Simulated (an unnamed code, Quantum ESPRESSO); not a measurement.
# SnAs (Fm-3m): electron–phonon coupling with Quantum ESPRESSO

Wanted: phonons, linewidths and couplings of SnAs (Fm-3m) from a second program.

Calculated with the unnamed code and Quantum ESPRESSO 7.5; DFT PBEsol, scalar-relativistic, plane waves, PAW, in the first sound run; inputs show where later runs differ.

Most raw output is cut from this account.

## 1. Set-up

It takes space group Fm-3m (No. 225, cubic). Conventional cell: a = 5.681 Å, b = 5.681 Å, c = 5.681 Å, α = 90.00°, β = 90.00°, γ = 90.00°. Nearest to Sn lie 6 As at 2.84 Å. Nearest to As lie 6 Sn at 2.84 Å. Farther neighbours are not listed.

## 2. Relaxing cell and atoms

The structure is brought to rest under this functional.

File input.yaml:

```yaml
crystal:
  lattice:
    - [0.0, 2.8405, 2.8405]
    - [2.8405, 0.0, 2.8405]
    - [2.8405, 2.8405, 0.0]
  atoms:
    - { symbol: Sn, position: [0.0, 0.0, 0.0] }
    - { symbol: As, position: [0.5, 0.5, 0.5] }
kpoints:
  mp_grid: { grid: [10, 10, 10] }
hamiltonian:
  xc: pbesol
scf:
  occupations: { method: gaussian, width: 0.1 }
output:
  forces: true
  stress: true
  eigenvalues: true
relax:
  adjacent_minimum: "off"
  f_tol: 0.005
  max_steps: 80
  cell: { stress_tol: 0.05 }
```

Started as:

```sh
$ dft run input.yaml --threads 4 --pin off --max-ram 8192MiB --backend cpu --events-out ev --progress --plain --runs-dir out
```

Wall time 1.8 s (4 threads of Intel Xeon Platinum 8559C (Emerald Rapids), shared host); peak memory 0.45 GiB; 5.8 s of CPU time.

Relaxation path:

```
step  energy less that of the first step (eV)  largest force component (eV/Å)  pressure (GPa)  volume (Å³)
   1                                   0.0000                          0.0000            1.33        45.84
   2                                   0.0003                          0.0000           -1.23        47.46
   3                                  -0.0031                          0.0000           -0.04        46.67
   4                                  -0.0033                          0.0000           -0.04        46.67
```

The log counts 1 steps on a newly chosen plane-wave basis, not all of them marked here; energy and pressure can jump at such steps.

```
conventional cell, symmetrised  before  after  change
                         a (Å)   5.681  5.715  +0.6 %
                         b (Å)   5.681  5.715  +0.6 %
                         c (Å)   5.681  5.715  +0.6 %
              volume (Å³/atom)   22.92  23.33  +1.8 %
```

The relaxed structure:

```xyz
2
Lattice="0.0000 2.8575 2.8575 2.8575 0.0000 2.8575 2.8575 2.8575 0.0000" Properties=species:S:1:pos:R:3 pbc="T T T"
Sn    0.0000    0.0000    0.0000
As    2.8575    2.8575    2.8575
```

This step gave:

| Property | Result |
| --- | --- |
| pressure | -0.04266 GPa |
| volume per atom | 23.33 Å³ |
| metallic on mesh | yes |
| gap on the k-mesh | 0 eV |

The largest force is now zero by symmetry and the largest stress component 0.043 GPa.

## 3. Ground state with pw.x

ph.x needs a tightly converged ground state on the same k mesh; the cell is that of the step before.

This step: DFT PBEsol, scalar-relativistic, plane waves, GBRV ultrasoft pseudopotentials (Quantum ESPRESSO 7.5).

File pw.in:

```
&control
   calculation = 'scf'
   prefix = 'x'
   outdir = './tmp'
   pseudo_dir = './pseudo'
   tprnfor = .true.
   tstress = .true.
/
&system
   ibrav = 0
   nat = 2
   ntyp = 2
   ecutwfc = 45.0
   ecutrho = 360.0
   occupations = 'smearing'
   smearing = 'fd'
   degauss = 0.00734986
   nbnd = 19
/
&electrons
   conv_thr = 1.0d-11
   mixing_beta = 0.5
/
ATOMIC_SPECIES
 Sn    118.7100  Sn.upf
 As     74.9216  As.upf
CELL_PARAMETERS angstrom
     0.000000000    2.857509013    2.857509013
     2.857509013    0.000000000    2.857509013
     2.857509013    2.857509013    0.000000000
ATOMIC_POSITIONS crystal
 Sn     0.000000000   0.000000000   0.000000000
 As     0.500000000   0.500000000   0.500000000
K_POINTS automatic
 10 10 10 0 0 0
```

Started as:

```sh
$ OMP_NUM_THREADS=1 mpirun -n 4 pw.x -nk 4 -in pw.in > pw.x.log
```

Numbers from this step:

```
pressure : -0.9390 GPa
```

With these potentials, mesh and smearing the cell is at -0.94 GPa.

## 4. Phonons and couplings with ph.x: Fermi–Dirac smearing of 0.1 eV

ph.x gives each mode's frequency and linewidth; λ of a mode follows from Gaussian double-delta sums over the k mesh, here at four widths.

File ph.in:

```
phonons and couplings
&inputph
   prefix = 'x'
   outdir = './tmp'
   tr2_ph = 1.0d-15
   fildyn = 'x.dyn'
   fildvscf = 'dvscf'
   ldisp = .true.
   nq1 = 2
   nq2 = 2
   nq3 = 2
   electron_phonon = 'simple'
   el_ph_ngauss = 0
   el_ph_sigma = 0.00734986
   el_ph_nsigma = 4
   alpha_mix(1) = 0.5
   amass(1) = 118.71
   amass(2) = 74.9216
/
```

Started as:

```sh
$ OMP_NUM_THREADS=1 mpirun -n 4 ph.x -nk 4 -in ph.in > ph.x.log
```

This step gave:

* highest frequency, solved or plainly interpolated: 156.2 cm⁻¹
* omega log against width: 11.01, 13.3, 13.84, 13.88 meV, at widths 0.1 to 0.4 eV

As ph.x prints them, no sum rule imposed; at the zone centre the sum is no linewidth. Double-delta sums:

```
q1   q2   q3  star  mode  omega (meV)  lambda_q, sigma 0.1 eV  lambda_q, sigma 0.2 eV  lambda_q, sigma 0.3 eV  lambda_q, sigma 0.4 eV  half width at sigma 0.2 (meV)
 0    0    0     1     1       -1.252                       0                       0                       0                       0                              0
 0    0    0     1     2       -1.252                       0                       0                       0                       0                              0
 0    0    0     1     3       -1.252                       0                       0                       0                       0                              0
 0    0    0     1     4         11.2                       0                       0                       0                  0.0013                              0
 0    0    0     1     5         11.2                       0                       0                       0                  0.0013                              0
 0    0    0     1     6         11.2                       0                       0                       0                  0.0013                              0
 0    0  0.5     4     1        13.27                  0.0353                  0.0355                  0.0265                  0.0219                       0.007486
 0    0  0.5     4     2        13.27                  0.0353                  0.0355                  0.0265                  0.0219                       0.007486
 0    0  0.5     4     3        16.58                  0.0627                  0.0731                  0.0591                  0.0577                        0.02403
 0    0  0.5     4     4        16.58                  0.0627                  0.0731                  0.0591                  0.0577                        0.02403
 0    0  0.5     4     5        17.84                  0.2203                  0.2248                  0.1626                  0.1349                        0.08548
 0    0  0.5     4     6        18.87                  0.0211                  0.0373                  0.0525                  0.0534                        0.01588
 0  0.5  0.5     3     1        5.073                   0.026                  0.0333                  0.0386                  0.0513                       0.001034
 0  0.5  0.5     3     2        5.073                   0.026                  0.0333                  0.0386                  0.0513                       0.001034
 0  0.5  0.5     3     3        7.344                  0.7702                  0.2575                  0.1345                  0.0904                        0.01658
 0  0.5  0.5     3     4        14.94                  0.1526                  0.1907                  0.2088                  0.2342                        0.05087
 0  0.5  0.5     3     5        14.94                  0.1526                  0.1907                  0.2088                  0.2342                        0.05087
 0  0.5  0.5     3     6        19.37                  0.0293                  0.0656                   0.086                   0.104                        0.02945
```

Mean over the q mesh without its centre; few wavevectors enter, so none of the widths can be taken as converged. Table of coupling constant λ, lambda by Gaussian width:

```
Gaussian width (eV)  coupling constant λ, lambda
              0.100                        0.746
              0.200                        0.604
              0.300                        0.527
              0.400                        0.527
```

λ runs from 0.746 at 0.1 eV to 0.527 at 0.4 eV.

## 5. Matrix elements on the k mesh: PseudoDojo files, cutoff 1142.88 eV, Fermi–Dirac smearing of 0.1 eV

The exported deformation potentials allow the same Gaussian double-delta sums that other programs print.

This step: DFT PBEsol, scalar-relativistic, plane waves, PseudoDojo norm-conserving pseudopotentials (unnamed code).

File input.yaml:

```yaml
crystal:
  lattice:
    - [0.0, 2.857509013, 2.857509013]
    - [2.857509013, 0.0, 2.857509013]
    - [2.857509013, 2.857509013, 0.0]
  atoms:
    - { symbol: Sn, position: [0.0, 0.0, 0.0] }
    - { symbol: As, position: [0.5, 0.5, 0.5] }
kpoints:
  mp_grid: { grid: [6, 6, 6] }
hamiltonian:
  xc: pbesol
  pseudopotentials: { kind: nc, accuracy: standard }
scf:
  occupations: { method: fermi_dirac, width: 0.1 }
  n_extra_bands: 14
output:
  eigenvalues: true
basis:
  ecutwfc: 1142.878
phonons:
  method: dfpt
  qmesh: [2, 2, 2]
  temperatures: { t_max: 1000, t_step: 50 }
  qpath:
    path:
      - [[0.0, 0.0, 0.0], [0.5, 0.0, 0.5], [0.625, 0.25, 0.625]]
      - [[0.375, 0.375, 0.75], [0.0, 0.0, 0.0], [0.5, 0.5, 0.5], [0.5, 0.25, 0.75], [0.5, 0.0, 0.5]]
    npoints: 10
  electron_phonon_deformation_potentials: { window_half_width: 2.5 }
```

Started as:

```sh
$ dft run input.yaml --threads 4 --pin off --max-ram 8192MiB --backend cpu --events-out ev --progress --plain --runs-dir out
```

It took 17 s on 4 threads; peak memory 2.4 GiB; 61 s of CPU time.

Numbers from this step:

- zero point energy: 0.03909 eV/cell
- share of imaginary modes in the plain interpolation between solved wavevectors: 0
- highest frequency, solved or plainly interpolated: 154 cm⁻¹
- Debye temperature (second moment): 201 K

Allen's double-delta sum on the run's k mesh, delta = exp(-(x/sigma)^2)/(sigma sqrt(pi)); at the zone centre the sum is no linewidth. Double-delta sums:

```
q1    q2    q3  star  mode  omega (meV)  lambda_q, sigma 0.05 eV  lambda_q, sigma 0.1 eV  lambda_q, sigma 0.2 eV  lambda_q, sigma 0.3 eV  lambda_q, sigma 0.4 eV  half width at sigma 0.2 (meV)  <D²> at sigma 0.2 ((eV/Å)²)  nesting at sigma 0.2 (1/eV²)
 0     0     0     1     1     -5.47e-8                        -                       -                       -                       -                       -                       1.16e-10                      1.78e-9                        0.9632
 0     0     0     1     2            0                        -                       -                       -                       -                       -                       1.16e-10                      1.78e-9                        0.9632
 0     0     0     1     3      1.02e-7                        -                       -                       -                       -                       -                       1.16e-10                      1.78e-9                        0.9632
 0     0     0     1     4        12.51                 3.69e-29                3.33e-29                 2.60e-9                 1.33e-4                0.004493                       6.24e-10                      9.55e-9                        0.9632
 0     0     0     1     5        12.51                 3.69e-29                3.33e-29                 2.60e-9                 1.33e-4                0.004493                       6.24e-10                      9.55e-9                        0.9632
 0     0     0     1     6        12.51                 3.69e-29                3.33e-29                 2.60e-9                 1.33e-4                0.004493                       6.24e-10                      9.55e-9                        0.9632
 0     0  -0.5     4     1        12.84                 8.39e-18                 1.10e-4                 0.01949                 0.02689                 0.02983                       0.004928                       0.4375                        0.1661
 0     0  -0.5     4     2        12.84                 8.39e-18                 1.10e-4                 0.01949                 0.02689                 0.02983                       0.004928                       0.4375                        0.1661
 0     0  -0.5     4     3         15.7                 2.63e-17                 6.78e-4                  0.1306                  0.1554                  0.1385                        0.04937                        4.383                        0.1661
 0     0  -0.5     4     4         15.7                 2.63e-17                 6.78e-4                  0.1306                  0.1554                  0.1385                        0.04937                        4.383                        0.1661
 0     0  -0.5     4     5        17.32                 9.13e-17                 9.42e-4                  0.1593                  0.2025                  0.1773                        0.07327                        6.505                        0.1661
 0     0  -0.5     4     6        19.09                 5.66e-18                 5.84e-5                0.009889                 0.01316                 0.01368                       0.005526                       0.4906                        0.1661
 0  -0.5  -0.5     3     1        4.944                    0.504                  0.2536                  0.1505                  0.1077                 0.09834                       0.005642                       0.1307                        0.6364
 0  -0.5  -0.5     3     2        4.944                    0.504                  0.2536                  0.1505                  0.1077                 0.09834                       0.005642                       0.1307                        0.6364
 0  -0.5  -0.5     3     3        7.454                 0.002256                  0.1052                  0.0847                 0.06568                  0.0522                       0.007218                       0.1672                        0.6364
 0  -0.5  -0.5     3     4        12.34                    3.756                   2.329                   1.412                   0.843                  0.5398                         0.3296                        7.637                        0.6364
 0  -0.5  -0.5     3     5        12.34                    3.756                   2.329                   1.412                   0.843                  0.5398                         0.3296                        7.637                        0.6364
 0  -0.5  -0.5     3     6        18.19                  0.02588                   1.206                  0.8732                  0.5026                  0.3351                         0.4433                        10.27                        0.6364
```

Mean over the q mesh without its centre; few wavevectors enter, so none of the widths can be taken as converged. The coupling constant λ, lambda by Gaussian width:

```
Gaussian width (eV)  coupling constant λ, lambda
              0.050                         3.66
              0.100                         2.78
              0.200                         2.02
              0.300                         1.39
              0.400                         1.01
```

Among the solved wavevectors the lowest mode, translations apart, is 39.9 cm⁻¹, so these are real on this k mesh.

## 6. Ground state with pw.x

This step: DFT PBEsol, scalar-relativistic, plane waves, PseudoDojo norm-conserving pseudopotentials (Quantum ESPRESSO 7.5).

pw.in: that of step 3 with these lines changed.

```diff
@@ -12,4 +12,4 @@
    ntyp = 2
-   ecutwfc = 45.0
-   ecutrho = 360.0
+   ecutwfc = 84.0
+   ecutrho = 336.0
    occupations = 'smearing'
@@ -17,3 +17,3 @@
    degauss = 0.00734986
-   nbnd = 19
+   nbnd = 24
 /
@@ -34,2 +34,2 @@
 K_POINTS automatic
- 10 10 10 0 0 0
+ 6 6 6 0 0 0
```

Started as:

```sh
$ OMP_NUM_THREADS=1 mpirun -n 4 pw.x -nk 4 -in pw.in > pw.x.log
```

This step gave:

```
pressure : -0.01200 GPa
```

With these potentials, mesh and smearing the cell is at -0.012 GPa.

## 7. Second program, linear response: Fermi–Dirac smearing of 0.1 eV

ph.in is that of step 4.

Started as:

```sh
$ OMP_NUM_THREADS=1 mpirun -n 4 ph.x -nk 4 -in ph.in > ph.x.log
```

The run was cut off at its time limit.

The run did not finish in the time allowed, so it gives no couplings or resistivity.

## 8. Summary of results

| Property | Result |
| --- | --- |
| phonon run of the rows without a label of their own | PBEsol, q 2×2×2, k 6×6×6 |
| softest mode on the q mesh | 39.9 cm⁻¹ at q = (0.5, 0, 0.5) |
| highest frequency, solved or plainly interpolated | 154 cm⁻¹ |
| coupling λ by Gaussian sums at 0.2 eV, Quantum ESPRESSO, GBRV, cutoff 612 eV, q 2×2×2, k 10×10×10 | 0.604 |
| coupling λ by Gaussian sums at 0.2 eV, the unnamed code, PseudoDojo, cutoff 1143 eV, q 2×2×2, k 6×6×6 | 2.02 |

**Reading.** Under gradient-corrected functionals ph.x can misplace modes where the density is low; no frozen-phonon run checks these frequencies. In the last run that gave them, λ from the Gaussian sums still varies by a factor of 2.7 between widths of 0.1 and 0.4 eV; these sums hold few wavevectors and leave out the zone centre.

[Logs are printed without paths, hosts, clocks, repeated set-up lines and the standing remarks that a program may print on its own settings, such as how far it seeks lower states.]

[Hosts, paths, dates, database ids (printed as entryN), source tags and the programs' standing remarks are cut or masked in the printed files.]
